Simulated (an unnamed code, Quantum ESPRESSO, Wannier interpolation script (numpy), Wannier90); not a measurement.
# ZrAl3: spin Hall conductivity from Wannier functions, part 2 of 2

Aim: the intrinsic spin Hall conductivity of ZrAl3 and its change with filling.

Quantum ESPRESSO and Wannier90; PBE, plane waves, spinors with spin–orbit coupling; Wannier interpolation.

So far. Step 2 (SCF on spinors): The run, held to time reversal, converged; its Fermi energy lies at 11.16 eV on this program's zero.

### Step 7. Check of the interpolation

Level of this step: PBE plane-wave DFT on spinors with spin-orbit coupling, PseudoDojo norm-conserving fully relativistic potentials; Wannier interpolation (Wannier90).

Before any sum the model is held against the path.

The input, w.win:

```
(the same file with)
geninterp = true
```

Run with:

```console
$ OMP_NUM_THREADS=1 postw90.x w > geninterp.out
```

Log:

```text
[excerpt: banners, tables of k-points and intermediate centres left out]
                                    SYSTEM
                                    ------
                              Lattice Vectors (Ang)
                    a_1     4.081960   0.000000   0.000000
                    a_2     0.000000   4.081960   0.000000
                    a_3     0.000000   0.000000   4.081960
                   Unit Cell Volume:      68.01523  (Ang^3)
                        Reciprocal-Space Vectors (Ang^-1)
                    b_1     1.539257   0.000000   0.000000
                    b_2     0.000000   1.539257   0.000000
                    b_3     0.000000   0.000000   1.539257
 *----------------------------------------------------------------------------*
 |   Site       Fractional Coordinate          Cartesian Coordinate (Ang)     |
 +----------------------------------------------------------------------------+
 | zr   1   0.00000   0.00000   0.00000   |    0.00000   0.00000   0.00000    |
 | al   1   0.00000   0.50000   0.50000   |    0.00000   2.04098   2.04098    |
 | al   2   0.50000   0.00000   0.50000   |    2.04098   0.00000   2.04098    |
 | al   3   0.50000   0.50000   0.00000   |    2.04098   2.04098   0.00000    |
 *----------------------------------------------------------------------------*
 *-------------------------------- POSTW90 -----------------------------------*
 |  Number of Wannier Functions               :                42             |
 |  Number of electrons per state             :                 1             |
 |  Scissor shift applied to conduction bands :             0.000             |
 |  Number of valence bands                   :       not defined             |
 |  Fermi energy (eV)                         :             0.000             |
[... cut ...]
 |  Global interpolation k-points defined     :                 F             |
 *----------------------------------------------------------------------------*
 *----------------------------------------------------------------------------*
 *------------------------Generic Band Interpolation--------------------------*
 |  Compute Properties at given k-points      :                 T             |
 |  Calculate band gradients                  :                 F             |
 |  Write data into a single file             :                 T             |
 *----------------------------------------------------------------------------*
 *---------------------------------- K-MESH ----------------------------------*
 +----------------------------------------------------------------------------+
 |                    Distance to Nearest-Neighbour Shells                    |
 |                    ------------------------------------                    |
 |          Shell             Distance (Ang^-1)          Multiplicity         |
 |          -----             -----------------          ------------         |
 +----------------------------------------------------------------------------+
 | The b-vectors are chosen automatically                                     |
 | The following shells are used:                       1                     |
 +----------------------------------------------------------------------------+
 |                        Shell   # Nearest-Neighbours                        |
 |                        -----   --------------------                        |
 |                          1               6                                 |
 +----------------------------------------------------------------------------+
 | Completeness relation is fully satisfied [Eq. (B1), PRB 56, 12847 (1997)]  |
 +----------------------------------------------------------------------------+
 |                  b_k Vectors (Ang^-1) and Weights (Ang^2)                  |
 |                  ----------------------------------------                  |
 |            No.         b_k(x)      b_k(y)      b_k(z)        w_b           |
 |            ---        --------------------------------     --------        |
 +----------------------------------------------------------------------------+
 |                           b_k Directions (Ang^-1)                          |
 |                           -----------------------                          |
 |            No.           x           y           z                         |
 |            ---        --------------------------------                     |
 +----------------------------------------------------------------------------+
 Reading restart information from file w.chk :
 written on   at 22:57:27 ... done
 *---------------------------------------------------------------------------*
 |                      Generic Band Interpolation routines                  |
 *---------------------------------------------------------------------------*
 |                                All done.                                  |
 *---------------------------------------------------------------------------*
 *===========================================================================*
 *===========================================================================*
 All done: postw90 exiting
```

On 1 MPI rank of Arm Neoverse V1, shared host.

Wannier model against the run's bands. The electronic bands at the labelled points (eV, zero at the Fermi level; # counts the bands kept):

```csv
point,#11,#12,#13,#14,#15,#16,#17,#18
Γ,-2.17,-2.17,0.06,0.06,0.06,0.06,0.12,0.12
halfway,-1.22,-1.22,0.27,0.27,0.33,0.33,0.40,0.40
X,0.30,0.30,0.43,0.43,0.46,0.46,0.54,0.54
halfway,-1.34,-1.34,0.23,0.23,0.56,0.56,1.49,1.49
M,-2.04,-2.04,-0.57,-0.57,0.81,0.81,0.85,0.85
halfway,-1.06,-1.06,-0.67,-0.67,0.03,0.03,2.35,2.35
Γ,-2.17,-2.17,0.06,0.06,0.06,0.06,0.12,0.12
halfway,-2.50,-2.50,0.34,0.34,1.41,1.41,1.44,1.44
R,-2.92,-2.92,-2.92,-2.92,-0.63,-0.63,1.61,1.61
halfway,-3.07,-3.07,-0.95,-0.95,1.33,1.33,2.12,2.12
X,0.30,0.30,0.43,0.43,0.46,0.46,0.54,0.54
```

The same for DFT:

```csv
point,#11,#12,#13,#14,#15,#16,#17,#18
Γ,-2.17,-2.17,0.06,0.06,0.06,0.06,0.12,0.12
X,0.19,0.19,0.47,0.47,0.61,0.61,0.72,0.72
M,-1.83,-1.83,0.54,0.54,0.62,0.62,1.24,1.24
Γ,-2.17,-2.17,0.06,0.06,0.06,0.06,0.12,0.12
R,-3.13,-3.13,-3.13,-3.13,0.62,0.62,1.82,1.82
X,0.19,0.19,0.47,0.47,0.61,0.61,0.72,0.72
```

Read from the output:

```
miss along the path near the Fermi energy, r.m.s.  : 0.2114 eV
miss along the path near the Fermi energy, largest : 1.254 eV
```

### Step 8. Berry-phase sums

Now the model is summed over the zone. Several meshes show the convergence; the finer ones use the symmetry of the state to skip equivalent points.

A script takes Wannier90's subspace and gauge as they are, with no iterations of its own, and reads the exact spin matrices. Pairs of states closer than 0.02 eV are damped in the spin and orbital sums (the key broadening serves the optics alone). Meshes are rounded to multiples of the Wannier mesh, and the results are averaged over the point group, which imposes its zeros and equalities. 

The input, berry.in:

```
seed = w
model = wannier90
reduce_mesh = true
fermi_energy = 11.16144
temperature = 300
threads = 4
electrons = 13
meshes = 24 24 24  51 51 51  78 78 78
outer_window = 0.36 37.49
frozen_window = 0.36 13.16
broadening = 0.2
```

Run with:

```console
$ python berry.py berry.in
```

Log:

```text
Wannier interpolation of Berry-phase quantities

 bands 86, functions 42, k-points 27 (3 3 3), neighbours 6
 states in the outer window: 80 to 84; frozen: 20 to 20
 subspace: Omega_I = 50.2511 A^2 [...]; least singular value of the projections 9.56e-02; [...]; share on the trial orbitals 0.9281
 total spread 85.9563 A^2
   n      centre (A)                     spread (A^2)
   1    0.0000    0.0000    0.0000     3.3077
   2    0.0000    0.0000    0.0000     3.3077
   3    0.0000    0.0000    0.0000     3.1161
   4    0.0000    0.0000    0.0000     3.1161
   5    0.0000    0.0000    0.0000     3.1161
   6    0.0000    0.0000    0.0000     3.1161
[...]
sums are averaged over 96 operations of the point group (48 with time reversal)
 Fermi level of the model for 13 electrons at 300 K: 10.9285 eV (-233 meV from the typed one)
 model ready after 4 s

 anomalous Hall conductivity at the Fermi level (S/cm)
   mesh            T = 0: yz          zx          xy    |  T: yz          zx          xy       seconds   points summed
   24   24   24          0.0         0.0         0.0  |         0.0         0.0         0.0      15.7     13824
   51   51   51          0.0         0.0         0.0  |         0.0         0.0         0.0       5.2      4455
   78   78   78          0.0         0.0         0.0  |         0.0         0.0         0.0      17.4     15120
 mesh 24 24 24: spin Hall z:xy x:yz y:zx     -37.2     -37.2     -37.2; orbital    1727.2    1727.2    1727.2; Nernst   0.000   0.000   0.000
 mesh 51 51 51: spin Hall z:xy x:yz y:zx     -38.3     -38.3     -38.3; orbital    1741.5    1741.5    1741.5; Nernst   0.000   0.000   0.000
 mesh 78 78 78: spin Hall z:xy x:yz y:zx     -31.0     -31.0     -31.0; orbital    1736.1    1736.1    1736.1; Nernst   0.000   0.000   0.000
 largest part removed by the averaging on the shifted mesh 24 24 24 (noise of model and mesh): ahc 0, shc 14, ohc 27

 at the Fermi level, T = 300 K: states below 12.999, density of states 1.578 /eV a cell
[...]
plasma energies xx yy zz (eV):    6.872    6.872    6.872
[...]
spin Hall conductivity ((hbar/e) S/cm); rows current, columns field
   x         0.0        0.0        0.0
             0.0        0.0      -31.0
             0.0       31.0        0.0
   y         0.0        0.0       31.0
             0.0        0.0        0.0
           -31.0        0.0        0.0
   z         0.0      -31.0        0.0
            31.0        0.0        0.0
             0.0        0.0        0.0
 orbital (atom-centred) Hall conductivity ((hbar/e) S/cm); rows current, columns field
   x         0.0        0.0        0.0
             0.0        0.0     1736.1
             0.0    -1736.1        0.0
   y         0.0        0.0    -1736.1
             0.0        0.0        0.0
          1736.1        0.0        0.0
   z         0.0     1736.1        0.0
         -1736.1        0.0        0.0
             0.0        0.0        0.0
[...]
done after 42 s
```

It took 43 s on 4 threads; peak memory 0.35 GiB; 2.7 min of CPU time.

The model misses the run's bands near the Fermi energy by more than 50 meV r.m.s. or 400 meV, so its sums are not taken as properties.

This step gave:

- least singular value of the projections: 0.09564
- miss along the path near the Fermi energy, r.m.s.: 0.2114 eV
- miss along the path near the Fermi energy, largest: 1.254 eV

### Step 9. Spin Hall conductivity by postw90

postw90 gives one component by its own formula, as a check of size and sign.

The input, w.win:

```
(the same file with)
berry = true
berry_task = shc
shc_method = qiao
berry_kmesh = 15 15 15
shc_alpha = 1
shc_beta = 2
shc_gamma = 3
kubo_adpt_smr = false
kubo_smr_fixed_en_width = 0.02
fermi_energy_min = 10.1614
fermi_energy_max = 12.1614
fermi_energy_step = 0.1
```

Run with:

```console
$ OMP_NUM_THREADS=1 mpirun -n 4 postw90.x w > shc.out
```

Log:

```text
[excerpt: banners, tables of k-points and intermediate centres left out]
                                    SYSTEM
                                    ------
                              Lattice Vectors (Ang)
                    a_1     4.081960   0.000000   0.000000
                    a_2     0.000000   4.081960   0.000000
                    a_3     0.000000   0.000000   4.081960
                   Unit Cell Volume:      68.01523  (Ang^3)
                        Reciprocal-Space Vectors (Ang^-1)
                    b_1     1.539257   0.000000   0.000000
                    b_2     0.000000   1.539257   0.000000
                    b_3     0.000000   0.000000   1.539257
 *----------------------------------------------------------------------------*
 |   Site       Fractional Coordinate          Cartesian Coordinate (Ang)     |
 +----------------------------------------------------------------------------+
 | zr   1   0.00000   0.00000   0.00000   |    0.00000   0.00000   0.00000    |
 | al   1   0.00000   0.50000   0.50000   |    0.00000   2.04098   2.04098    |
 | al   2   0.50000   0.00000   0.50000   |    2.04098   0.00000   2.04098    |
 | al   3   0.50000   0.50000   0.00000   |    2.04098   2.04098   0.00000    |
 *----------------------------------------------------------------------------*
 *-------------------------------- POSTW90 -----------------------------------*
 |  Number of Wannier Functions               :                42             |
 |  Number of electrons per state             :                 1             |
 |  Scissor shift applied to conduction bands :             0.000             |
 |  Number of valence bands                   :       not defined             |
 |  Fermi energy     :      21 steps from   10.161 to   12.161 eV             |
[... cut ...]
 +----------------------------------------------------------------------------+
 | Completeness relation is fully satisfied [Eq. (B1), PRB 56, 12847 (1997)]  |
 +----------------------------------------------------------------------------+
 |                  b_k Vectors (Ang^-1) and Weights (Ang^2)                  |
 |                  ----------------------------------------                  |
 |            No.         b_k(x)      b_k(y)      b_k(z)        w_b           |
 |            ---        --------------------------------     --------        |
 +----------------------------------------------------------------------------+
 |                           b_k Directions (Ang^-1)                          |
 |                           -----------------------                          |
 |            No.           x           y           z                         |
 |            ---        --------------------------------                     |
 +----------------------------------------------------------------------------+
 Reading restart information from file w.chk :
 written on   at 22:57:27 ... done
 Reading overlaps from w.mmn in get_AA_R
 Reading spin matrices from w.spn in get_SS_R : Created
 Reading spin matrices from w.spn in get_SHC_R : Created
 Reading overlaps from w.mmn in get_SHC_R
 Properties calculated in module  b e r r y
   * Spin Hall Conductivity
     Qiao's SHC (Phys.Rev.B 98.214402)
     Fermi energy scan
 Calculation started
 Interpolation grid: 15 15 15
 Using fixed smearing
       fixed smearing width    0.020 eV
 Output data files related to Spin Hall conductivity:
   * w-shc-fermiscan.dat
 All done: postw90 exiting
```

Hardware: 4 MPI ranks.

T = 0 K, mesh [15, 15, 15]. The spin Hall conductivity, z:xy by shift of the Fermi energy, zero at the Fermi energy typed for the model:

```csv
shift of the Fermi energy (eV),"spin Hall conductivity, z:xy ((hbar/e) S/cm)"
-1.000,-44.6
-0.900,-63.7
-0.800,-84.5
-0.700,-120
-0.600,-90.2
-0.500,-232
-0.400,-115
-0.300,-37.1
-0.200,-65.4
-0.100,238
0.000,-33.3
0.100,-167
0.200,-390
0.300,874
0.400,1543
0.500,-2108
0.600,-41.5
0.700,140
0.800,-154
0.900,-425
1.000,258
```

The scan is centred on the Fermi energy typed for the model. At zero temperature and on this coarse mesh it is a rough check.

### Step 10. Results

```yaml
hall_conductivities: none obtained
```

In words: No Hall value is taken from this chain: the model missed its limits, as told above.

[Logs and program files are shortened in this print: banners, set-up blocks, solver, clock and traceback lines can be left out without a mark of their own.]

[Logs are printed without paths, hosts, clocks, repeated set-up lines and the standing remarks that a program may print on its own settings, such as how far it seeks lower states.]

[Hosts, paths, dates, database ids (printed as entryN), source tags and the programs' standing remarks are cut or masked in the printed files.]

[Where a cell is said to come from a database of computed structures, the database is the Materials Project.]

[Lattice constants of own cells that a recipe calls measured were typed without a cited source.]

[This study's Quantum ESPRESSO runs used version 7.5.]
